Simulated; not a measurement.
# Straining Ta2O5 (Pbam): density functionals against G0W0

Does the cheap functional get the change of gap under strain right for Ta2O5 (Pbam)?

Method: a semilocal functional, HSE06 and G0W0, plane waves, PAW.

### Step 1. The structure

The structure is orthorhombic, space group Pbam (No. 55). Conventional cell: a = 5.998 Å, b = 10.407 Å, c = 3.682 Å, α = 90.00°, β = 90.00°, γ = 90.00°. Ta has 5 O at 1.83 to 2.08 Å nearest. Nearest to O lie 2 Ta at 1.94 Å. Nearest to O lie 2 Ta at 1.83 to 2.08 Å. Nearest to O lie 2 Ta at 1.92 Å. Farther neighbours and most contacts between anions are not listed.

The start is the Materials Project's (PBE, PBE+U or r2SCAN) relaxed structure. Spin-orbit coupling is left out unless a step names it.

### Step 2. Unstrained: relaxing the ions

Gaps follow bond lengths, so the structure is brought to rest first.

This step: DFT, LDA, plane waves, PAW; PAW set soft_1.

Contents of input.yaml:

```yaml
crystal:
  lattice:
    - [5.998265, 0.0, 0.0]
    - [0.0, 10.407003, 0.0]
    - [0.0, 0.0, 3.681883]
  atoms:
    - { symbol: Ta, position: [0.21269, 0.861661, 0.5] }
    - { symbol: Ta, position: [0.78731, 0.138339, 0.5] }
    - { symbol: Ta, position: [0.71269, 0.638339, 0.5] }
    - { symbol: Ta, position: [0.28731, 0.361661, 0.5] }
    - { symbol: O, position: [0.286519, 0.901577, 0.0] }
    - { symbol: O, position: [0.713481, 0.098423, 0.0] }
    - { symbol: O, position: [0.786519, 0.598423, 0.0] }
    - { symbol: O, position: [0.213481, 0.401577, 0.0] }
    - { symbol: O, position: [0.527143, 0.77834, 0.5] }
    - { symbol: O, position: [0.472857, 0.22166, 0.5] }
    - { symbol: O, position: [0.027143, 0.72166, 0.5] }
    - { symbol: O, position: [0.972857, 0.27834, 0.5] }
    - { symbol: O, position: [0.0, 0.0, 0.5] }
    - { symbol: O, position: [0.5, 0.5, 0.5] }
kpoints:
  mp_grid: { grid: [4, 2, 6] }
hamiltonian:
  xc: lda
  pseudopotentials: { kind: paw, paw: { folder: soft_1 }, xc_functional: pbe }
scf:
  occupations: { method: fermi_dirac, width: 0.02 }
relax:
  f_tol: 0.02
  max_steps: 60
```

On the command line:

```sh
$ dft run input.yaml --threads 2 --pin off --max-ram 92160MiB --backend cuda --events-out ev --progress --plain --runs-dir out --devices 1 --max-vram 13GiB
```

Numbers of over 12 decimals in the logs are rounded to 6 here.

Output:

```text
GPUs: using 1 of 1 available (devices: 1).
Engine: dft, x86_64-unknown-linux-gnu
Pseudopotentials: kind: paw
Pseudopotential: Ta, paw, valence charge 13, recommended cutoff 420 eV (normal), soft_1/Ta.paw
Pseudopotential: O, paw, valence charge 6, recommended cutoff 420 eV (normal), soft_1/O.paw
Functional definition: SPW92
  exchange = slater_x
  correlation = pw_c
device memory: the entry about to start is reckoned to put 3.2 GiB on a device that reports 49.2 GiB free (of which the cap on the GPU budget leaves the run 13.0 GiB)
GPU FFT provider: cuFFT
GPU libraries: cuBLAS 13.8.2, cuFFT 12.4.0, cuSOLVER 12.3.4
Crystal: 14 atoms, lattice volume = 229.838 Å³
Basis set: ecut = 420 eV, 4503 PW (Γ)
Bands: 70, of which v1, the nominal top of the filled ones, is band 56 counted from 1 (55 counted from 0)
Symmetry: 8 space group operations
Space group: Pbam (ITA 55), of the structure as read, at distance tolerance 6.1e-5 Å
k-points: 24 of 48
Non-local potential: Ta, projectors of the file, l = 0: 3, l = 1: 2, l = 2: 2, l = 3: 1
Non-local potential: O, projectors of the file, l = 0: 2, l = 1: 2, l = 2: 1
PAW form: soft (Blöchl's): semilocal exchange-correlation on the pseudo side does not see the compensation charge
PAW frozen core: Ta, regenerated for the run's functional, and the local potential with it (the file was generated under x = pbe(κ = 0.804, μ = 0.219515), c = pbe(β = 0.066725))
PAW frozen core: O, regenerated for the run's functional, and the local potential with it (the file was generated under x = pbe(κ = 0.804, μ = 0.219515), c = pbe(β = 0.066725))
PAW one-centre angular grid: Ta, 590 points (default); XC on 64 Gauss nodes
PAW one-centre angular grid: O, 110 points (default); XC on 64 Gauss nodes
Initial density: superposition of atomic densities (chi_scale 0.1, normalization cell, long waves kept (reshape's long-wave potential 0.02 eV rms))
Initial wavefunctions: pseudopotential atomic-orbital guess
GPU buffer pool allocated for 81000 grid points (all kernels)
GPU transforms: local potential and band sums: pruned to the plane-wave sphere, on 45×72×25
Functional: x = slater, c = lda
SCF iter   1: F=—  HF=-44300.931556 eV  |F-HF|=—  |Δ(HF+E_count)|=         —  Δρ=5.68e-2  dr2=7.39e0  ethr=3.10e-3  ⟨swp⟩=5.8  Hψ=5826  notcnv=0  defer=29
preconditioner: auto → Resta (q_TF=auto, 2.420 Å⁻¹)  ε∞=4.7  [insulator: Δε(μ)=2.987 eV  Ē_g=11.360 eV  σ=0.020 eV  W_gap=1.00  n_scr=62 (ndim 8)  ℏωp=21.9 eV  f_vac=0.095  D(μ)=0.00/eV (n_scr^D=0)  ε∞_Penn≈4.7]
SCF iter   2: F=—  HF=-44299.391099 eV  |F-HF|=—  |Δ(HF+E_count)|=    1.54e0  Δρ=3.13e-2  dr2=1.92e0  ethr=3.10e-3  ⟨swp⟩=2.1  Hψ=2899  notcnv=0  defer=184
[...]
relax step   2: F+E_penalty+E_count = -44299.06264210 eV  Δ(F+E_penalty+E_count) = -2.619e-1 eV  max|allowed force component| = 1.151e-1 eV/Å  Δτ_max = 0.1271 Å  (7 SCF iters, dr2 threshold 2.32e-5 eV, accepted)
[...]
relax step   4: F+E_penalty+E_count = -44299.08143896 eV  Δ(F+E_penalty+E_count) = -1.952e-3 eV  max|allowed force component| = 1.827e-2 eV/Å  Δτ_max = 0.0182 Å  (7 SCF iters, accepted)
SCF converged after 7 iterations
Free energy (F): -44299.081439 eV
Harris-Foulkes:  -44299.081439 eV  (|F-HF|=2.12e-8)
Internal energy: -44299.081439 eV  (E = F + TS)
E sigma→0 (E₀):  -44299.081439 eV
Fermi energy:    5.939084 eV
--- Per-component energies (eV) ---
  E_band       = -1355.545986
  E_kinetic    = 3223.063299
  E_local      = -9892.728547  (includes V_loc(G=0)·N_el)
  E_nonlocal   = 530.758334
  E_hartree    = 3741.883774
  E_xc         = -1963.439291
  E_vxc        = -1822.285837  (∫ρ·V_xc dr)
  E_paw        = -33752.219599  (= ΣΔE_a)
  E_vpaw       = -878.125379  (= ΣTr[D̂ρ^β])
  E_aug_tail   = 0.008372  (compensation charges beyond the density's cutoff)
  E_ewald      = -6188.412986
  E_core_change = 2.005203  (= ΣΔE_core)
  E_smearing   = -0.000000  (= −TS)
  E_closure    = 0.000000  (closes the sum)
  Σ components = -44299.081439   (vs F -44299.081439, Δ=0.00e0)
--- Forces (eV/Å), atoms counted from 1 ---
  atom   1  Ta    -0.00961978     0.01826532     0.00000000
  atom   2  Ta     0.00961978    -0.01826532     0.00000000
  atom   3  Ta    -0.00961978    -0.01826532     0.00000000
  atom   4  Ta     0.00961978     0.01826532     0.00000000
  atom   5  O      0.00045535    -0.01442619     0.00000000
  atom   6  O     -0.00045535     0.01442619     0.00000000
  atom   7  O      0.00045535     0.01442619     0.00000000
  atom   8  O     -0.00045535    -0.01442619     0.00000000
  atom   9  O      0.00671026     0.00137526     0.00000000
  atom  10  O     -0.00671026    -0.00137526     0.00000000
  atom  11  O      0.00671026    -0.00137526     0.00000000
  atom  12  O     -0.00671026     0.00137526     0.00000000
  atom  13  O     -0.00000000     0.00000000     0.00000000
  atom  14  O      0.00000000     0.00000000     0.00000000
  max |Σ_I F_I| component: 3.47e-18 eV/Å
--- Relaxed structure (4 steps of the walk, 4 accepted, 0 SCFs on fresh bases) ---
  F+E_penalty+E_count = -44299.08143896 eV   max|allowed force component| = 1.827e-2 eV/Å
  atoms:
    - { symbol: Ta, position: [0.195521, 0.857177, 0.500000] }
    - { symbol: Ta, position: [0.804479, 0.142823, 0.500000] }
    - { symbol: Ta, position: [0.695521, 0.642823, 0.500000] }
    - { symbol: Ta, position: [0.304479, 0.357177, 0.500000] }
    - { symbol: O, position: [0.263285, 0.891266, 0.0] }
    - { symbol: O, position: [0.736715, 0.108734, 0.0] }
    - { symbol: O, position: [0.763285, 0.608734, 0.0] }
    - { symbol: O, position: [0.236715, 0.391266, 0.0] }
    - { symbol: O, position: [0.500639, 0.775520, 0.500000] }
    - { symbol: O, position: [0.499361, 0.224480, 0.500000] }
    - { symbol: O, position: [0.000638968, 0.724480, 0.500000] }
    - { symbol: O, position: [0.999361, 0.275520, 0.500000] }
    - { symbol: O, position: [-4.1314886792307125e-19, 1.6668809223719903e-19, 0.500000] }
    - { symbol: O, position: [0.500000, 0.500000, 0.500000] }
```

Elapsed: 10 s, on 1 × NVIDIA H100 80GB HBM3 (shared by 6 runs) with 2 threads of AMD EPYC 7R13 (Zen 3), shared host; peak memory 1 GiB; 12 s of CPU time.

Step by step:

| step | energy less that of the first step (eV) | largest force component (eV/Å) |
| --- | --- | --- |
| 1 | 0.0000 | 0.6089 |
| 2 | -0.2619 | 0.1151 |
| 3 | -0.2788 | 0.0535 |
| 4 | -0.2807 | 0.0183 |

The run keeps the 8 symmetry operations that it works with, so distortions that break them were not tested.

The atoms that moved most (Å):

| atom | dx | dy | dz | length |
| --- | --- | --- | --- | --- |
| O5 | -0.139 | -0.107 | 0.000 | 0.176 |
| O7 | -0.139 | 0.107 | 0.000 | 0.176 |
| O8 | 0.139 | -0.107 | 0.000 | 0.176 |
| O6 | 0.139 | 0.107 | 0.000 | 0.176 |
| O9 | -0.159 | -0.029 | 0.000 | 0.162 |
| O11 | -0.159 | 0.029 | 0.000 | 0.162 |
| O10 | 0.159 | 0.029 | 0.000 | 0.162 |
| O12 | 0.159 | -0.029 | 0.000 | 0.162 |

The relaxed structure:

```cif
data_structure
_symmetry_space_group_name_H-M 'P 1'
_symmetry_Int_Tables_number 1
_cell_length_a 5.9983
_cell_length_b 10.4070
_cell_length_c 3.6819
_cell_angle_alpha 90.000
_cell_angle_beta 90.000
_cell_angle_gamma 90.000
_cell_volume 229.84
loop_
_atom_site_label
_atom_site_type_symbol
_atom_site_fract_x
_atom_site_fract_y
_atom_site_fract_z
_atom_site_occupancy
Ta1 Ta 0.19552 0.85718 0.50000 1
Ta2 Ta 0.80448 0.14282 0.50000 1
Ta3 Ta 0.69552 0.64282 0.50000 1
Ta4 Ta 0.30448 0.35718 0.50000 1
O5 O 0.26328 0.89127 0.00000 1
O6 O 0.73672 0.10873 0.00000 1
O7 O 0.76328 0.60873 0.00000 1
O8 O 0.23672 0.39127 0.00000 1
O9 O 0.50064 0.77552 0.50000 1
O10 O 0.49936 0.22448 0.50000 1
O11 O 0.00064 0.72448 0.50000 1
O12 O 0.99936 0.27552 0.50000 1
O13 O 0.00000 0.00000 0.50000 1
O14 O 0.50000 0.50000 0.50000 1
```

### Step 3. Unstrained: relaxing the ions

Contents of input.yaml:

```yaml
crystal:
  lattice:
    - [5.998265, 0.0, 0.0]
    - [0.0, 10.407003, 0.0]
    - [0.0, 0.0, 3.681883]
  atoms:
    - { symbol: Ta, position: [0.1955207843, 0.8571772665, 0.5] }
    - { symbol: Ta, position: [0.8044792157, 0.1428227335, 0.5] }
    - { symbol: Ta, position: [0.6955207843, 0.6428227335, 0.5] }
    - { symbol: Ta, position: [0.3044792157, 0.3571772665, 0.5] }
    - { symbol: O, position: [0.2632846925, 0.891265602, 0.0] }
    - { symbol: O, position: [0.7367153075, 0.108734398, 0.0] }
    - { symbol: O, position: [0.7632846925, 0.608734398, 0.0] }
    - { symbol: O, position: [0.2367153075, 0.391265602, 0.0] }
    - { symbol: O, position: [0.5006389684, 0.775519575, 0.5] }
    - { symbol: O, position: [0.4993610316, 0.224480425, 0.5] }
    - { symbol: O, position: [0.0006389684, 0.724480425, 0.5] }
    - { symbol: O, position: [0.9993610316, 0.275519575, 0.5] }
    - { symbol: O, position: [0.0, 0.0, 0.5] }
    - { symbol: O, position: [0.5, 0.5, 0.5] }
kpoints:
  mp_grid: { grid: [4, 2, 6] }
hamiltonian:
  xc: lda
  pseudopotentials: { kind: paw, paw: { folder: soft_1 }, xc_functional: pbe }
scf:
  occupations: { method: fermi_dirac, width: 0.02 }
relax:
  f_tol: 0.01
```

Output:

```text
GPUs: using 1 of 1 available (devices: 1).
[...]
GPU FFT provider: cuFFT
GPU libraries: cuBLAS 13.8.2, cuFFT 12.4.0, cuSOLVER 12.3.4
Crystal: 14 atoms, lattice volume = 229.838 Å³
Basis set: ecut = 420 eV, 4503 PW (Γ)
Bands: 70, of which v1, the nominal top of the filled ones, is band 56 counted from 1 (55 counted from 0)
Symmetry: 8 space group operations
[...]
k-points: 24 of 48
[...]
GPU buffer pool allocated for 81000 grid points (all kernels)
[...]
SCF iter   1: F=—  HF=-44301.702942 eV  |F-HF|=—  |Δ(HF+E_count)|=         —  Δρ=6.12e-2  dr2=8.73e0  ethr=3.10e-3  ⟨swp⟩=5.8  Hψ=5828  notcnv=0  defer=28
[...]
SCF iter  10: F=-44299.081439 eV  HF=-44299.081439 eV  |F-HF|=4.28e-8  |Δ(HF+E_count)|=   4.77e-7  Δρ=6.48e-6  dr2=1.10e-7  ethr=2.23e-9  ⟨swp⟩=4.0  Hψ=4862  notcnv=0
SCF 1 converged in 10 iterations: F = -44299.081439 eV  dr2 = 1.10e-7
[...]
relax step   1: F+E_penalty+E_count = -44299.08143893 eV  Δ(F+E_penalty+E_count) = +0.000e0 eV  max|allowed force component| = 1.836e-2 eV/Å  Δτ_max = 0.0000 Å  (10 SCF iters, dr2 threshold 2.50e-6 eV, accepted)
[...]
GPU FFT provider: cuFFT
GPU libraries: cuBLAS 13.8.2, cuFFT 12.4.0, cuSOLVER 12.3.4
[...]
GPU buffer pool allocated for 81000 grid points (all kernels)
[...]
SCF 2 converged in 4 iterations: F = -44299.081524 eV  dr2 = 9.95e-8
relax step   2: F+E_penalty+E_count = -44299.08152405 eV  Δ(F+E_penalty+E_count) = -8.512e-5 eV  max|allowed force component| = 8.727e-3 eV/Å  Δτ_max = 0.0022 Å  (4 SCF iters, accepted)
SCF converged after 4 iterations
Free energy (F): -44299.081524 eV
[...]
Internal energy: -44299.081524 eV  (E = F + TS)
E sigma→0 (E₀):  -44299.081524 eV
Fermi energy:    5.935329 eV
[...]
--- Forces (eV/Å), atoms counted from 1 ---
  atom   1  Ta    -0.00683874    -0.00097936     0.00000000
  atom   2  Ta     0.00683874     0.00097936     0.00000000
  atom   3  Ta    -0.00683874     0.00097936     0.00000000
  atom   4  Ta     0.00683874    -0.00097936     0.00000000
  atom   5  O     -0.00328542    -0.00308763     0.00000000
  atom   6  O      0.00328542     0.00308763     0.00000000
  atom   7  O     -0.00328542     0.00308763     0.00000000
  atom   8  O      0.00328542    -0.00308763     0.00000000
  atom   9  O      0.00872669    -0.00345456     0.00000000
  atom  10  O     -0.00872669     0.00345456     0.00000000
  atom  11  O      0.00872669     0.00345456     0.00000000
  atom  12  O     -0.00872669    -0.00345456     0.00000000
  atom  13  O      0.00000000    -0.00000000     0.00000000
  atom  14  O      0.00000000     0.00000000     0.00000000
  max |Σ_I F_I| component: 1.73e-18 eV/Å
--- Relaxed structure (2 steps of the walk, 2 accepted, 0 SCFs on fresh bases) ---
  F+E_penalty+E_count = -44299.08152405 eV   max|allowed force component| = 8.727e-3 eV/Å
  atoms:
    - { symbol: Ta, position: [0.195485, 0.857178, 0.500000] }
    - { symbol: Ta, position: [0.804515, 0.142822, 0.500000] }
    - { symbol: Ta, position: [0.695485, 0.642822, 0.500000] }
    - { symbol: Ta, position: [0.304515, 0.357178, 0.500000] }
    - { symbol: O, position: [0.263373, 0.891065, 0.0] }
    - { symbol: O, position: [0.736627, 0.108935, 0.0] }
    - { symbol: O, position: [0.763373, 0.608935, 0.0] }
    - { symbol: O, position: [0.236627, 0.391065, 0.0] }
    - { symbol: O, position: [0.500691, 0.775562, 0.500000] }
    - { symbol: O, position: [0.499309, 0.224438, 0.500000] }
    - { symbol: O, position: [0.0006906, 0.724438, 0.500000] }
    - { symbol: O, position: [0.999309, 0.275562, 0.500000] }
    - { symbol: O, position: [0, 0.0, 0.500000] }
    - { symbol: O, position: [0.500000, 0.500000, 0.500000] }
```

It took 10 s on 1 × NVIDIA H100 80GB HBM3 (shared by 6 runs) with 2 threads; peak memory 0.99 GiB.

Hardly anything moved in the relaxation; the energy changed by under 0.2 meV an atom.

### Step 4. Unstrained: LDA

Contents of input.yaml:

```yaml
crystal:
  lattice:
    - [5.998265, 0.0, 0.0]
    - [0.0, 10.407003, 0.0]
    - [0.0, 0.0, 3.681883]
  atoms:
    - { symbol: Ta, position: [0.1954846875, 0.8571782369, 0.5] }
    - { symbol: Ta, position: [0.8045153125, 0.1428217631, 0.5] }
    - { symbol: Ta, position: [0.6954846875, 0.6428217631, 0.5] }
    - { symbol: Ta, position: [0.3045153125, 0.3571782369, 0.5] }
    - { symbol: O, position: [0.2633727839, 0.8910652285, 0.0] }
    - { symbol: O, position: [0.7366272161, 0.1089347715, 0.0] }
    - { symbol: O, position: [0.7633727839, 0.6089347715, 0.0] }
    - { symbol: O, position: [0.2366272161, 0.3910652285, 0.0] }
    - { symbol: O, position: [0.5006906004, 0.7755618602, 0.5] }
    - { symbol: O, position: [0.4993093996, 0.2244381398, 0.5] }
    - { symbol: O, position: [0.0006906004, 0.7244381398, 0.5] }
    - { symbol: O, position: [0.9993093996, 0.2755618602, 0.5] }
    - { symbol: O, position: [0.0, 0.0, 0.5] }
    - { symbol: O, position: [0.5, 0.5, 0.5] }
kpoints:
  mp_grid: { grid: [4, 2, 6] }
  band_path:
    path:
      - [0.0, 0.0, 0.0]
      - [0.5, 0.0, 0.0]
      - [0.5, 0.5, 0.0]
      - [0.0, 0.5, 0.0]
      - [0.0, 0.0, 0.5]
      - [0.5, 0.0, 0.5]
      - [0.5, 0.5, 0.5]
      - [0.0, 0.5, 0.5]
      - [0.1, 0.0, 0.5]
    npoints: 1
hamiltonian:
  xc: lda
  pseudopotentials: { kind: paw, paw: { folder: soft_1 }, xc_functional: pbe }
scf:
  occupations: { method: fermi_dirac, width: 0.02 }
  n_extra_bands: 8
output:
  eigenvalues: true
  forces: true
  stress: true
```

Output:

```text
[...]
GPUs: using 1 of 1 available (devices: 1).
[...]
GPU FFT provider: cuFFT
GPU libraries: cuBLAS 13.8.2, cuFFT 12.4.0, cuSOLVER 12.3.4
Crystal: 14 atoms, lattice volume = 229.838 Å³
Basis set: ecut = 420 eV, 4503 PW (Γ)
Bands: 64, of which v1, the nominal top of the filled ones, is band 56 counted from 1 (55 counted from 0)
Symmetry: 8 space group operations
[...]
k-points: 24 of 48
[...]
GPU buffer pool allocated for 81000 grid points (all kernels)
[...]
SCF iter   1: F=—  HF=-44301.704155 eV  |F-HF|=—  |Δ(HF+E_count)|=         —  Δρ=6.13e-2  dr2=8.74e0  ethr=3.10e-3  ⟨swp⟩=6.5  Hψ=5456  notcnv=0
[...]
SCF iter  11: F=-44299.081524 eV  HF=-44299.081524 eV  |F-HF|=1.53e-8  |Δ(HF+E_count)|=   3.95e-8  Δρ=4.20e-6  dr2=3.92e-8  ethr=8.93e-11  ⟨swp⟩=3.0  Hψ=5371  notcnv=0
SCF 1 converged in 11 iterations: F = -44299.081524 eV  dr2 = 3.92e-8
[...]
NSCF: frozen V_eff on 9 k-points
SCF converged after 11 iterations
Free energy (F): -44299.081524 eV
[...]
Internal energy: -44299.081524 eV  (E = F + TS)
E sigma→0 (E₀):  -44299.081524 eV
Fermi energy:    5.935318 eV
[...]
--- Forces (eV/Å), atoms counted from 1 ---
  atom   1  Ta    -0.00689134    -0.00104022     0.00000000
  atom   2  Ta     0.00689134     0.00104022     0.00000000
  atom   3  Ta    -0.00689134     0.00104022     0.00000000
  atom   4  Ta     0.00689134    -0.00104022     0.00000000
  atom   5  O     -0.00331089    -0.00305988     0.00000000
  atom   6  O      0.00331089     0.00305988     0.00000000
  atom   7  O     -0.00331089     0.00305988     0.00000000
  atom   8  O      0.00331089    -0.00305988     0.00000000
  atom   9  O      0.00872111    -0.00348480     0.00000000
  atom  10  O     -0.00872111     0.00348480     0.00000000
  atom  11  O      0.00872111     0.00348480     0.00000000
  atom  12  O     -0.00872111    -0.00348480     0.00000000
  atom  13  O      0.00000000     0.00000000     0.00000000
  atom  14  O      0.00000000     0.00000000     0.00000000
  max |Σ_I F_I| component: 4.34e-19 eV/Å
--- Stress (GPa, compression-positive) ---
       -0.980024       0.000000       0.000000
        0.000000       0.389622       0.000000
        0.000000       0.000000      -2.772686
  P = ⅓ Tr σ = -1.1210 GPa (-11.210 kbar)
--- Band table (eV; the first three rows and the last of 24) ---
  k-point 0: bands = [... 52 lower, 3.3696, 3.5900, 3.6890, 3.7082, 7.3066, 7.7863, 7.8492, 8.4871, ... 4 higher]
  k-point 1: bands = [... 52 lower, 3.5760, 3.6336, 3.7899, 3.8809, 7.8653, 7.8912, 8.2010, 8.3311, ... 4 higher]
  k-point 2: bands = [... 52 lower, 3.6050, 3.7643, 4.3207, 4.3899, 7.7015, 8.1407, 8.5332, 8.7972, ... 4 higher]
  k-point 23: bands = [... 52 lower, 3.6015, 3.6015, 4.5072, 4.5072, 8.8715, 8.8715, 9.4643, 9.4643, ... 4 higher]
```

The job ended after 9.7 s (1 × NVIDIA H100 80GB HBM3 (shared by 6 runs) with 2 threads; peak memory 0.98 GiB).

This step gave:

```
pressure             : -1.121 GPa
gap                  : 2.773 eV
valence top at       : k = (0.100, 0.000, 0.500)
conduction bottom at : Γ
least direct gap     : 3.110 eV
```

The gap is indirect, with the least direct gap 0.34 eV higher.

(Part 1 of 5 ends here.)

[Paths, hosts, dates, memory and timing lines, banners, echoed tables and standing remarks are left out of the program output.]

[Logs are printed without paths, hosts, clocks, repeated set-up lines and the standing remarks that a program may print on its own settings, such as how far it seeks lower states.]

[Runs of the session that timed out or met a known fault of the program may be left out.]

[Cells called generated may have been cut or substituted from an entry of the Crystallography Open Database or the Materials Project.]

[Hosts, paths, dates, database ids (printed as entryN), source tags and the programs' standing remarks are cut or masked in the printed files.]
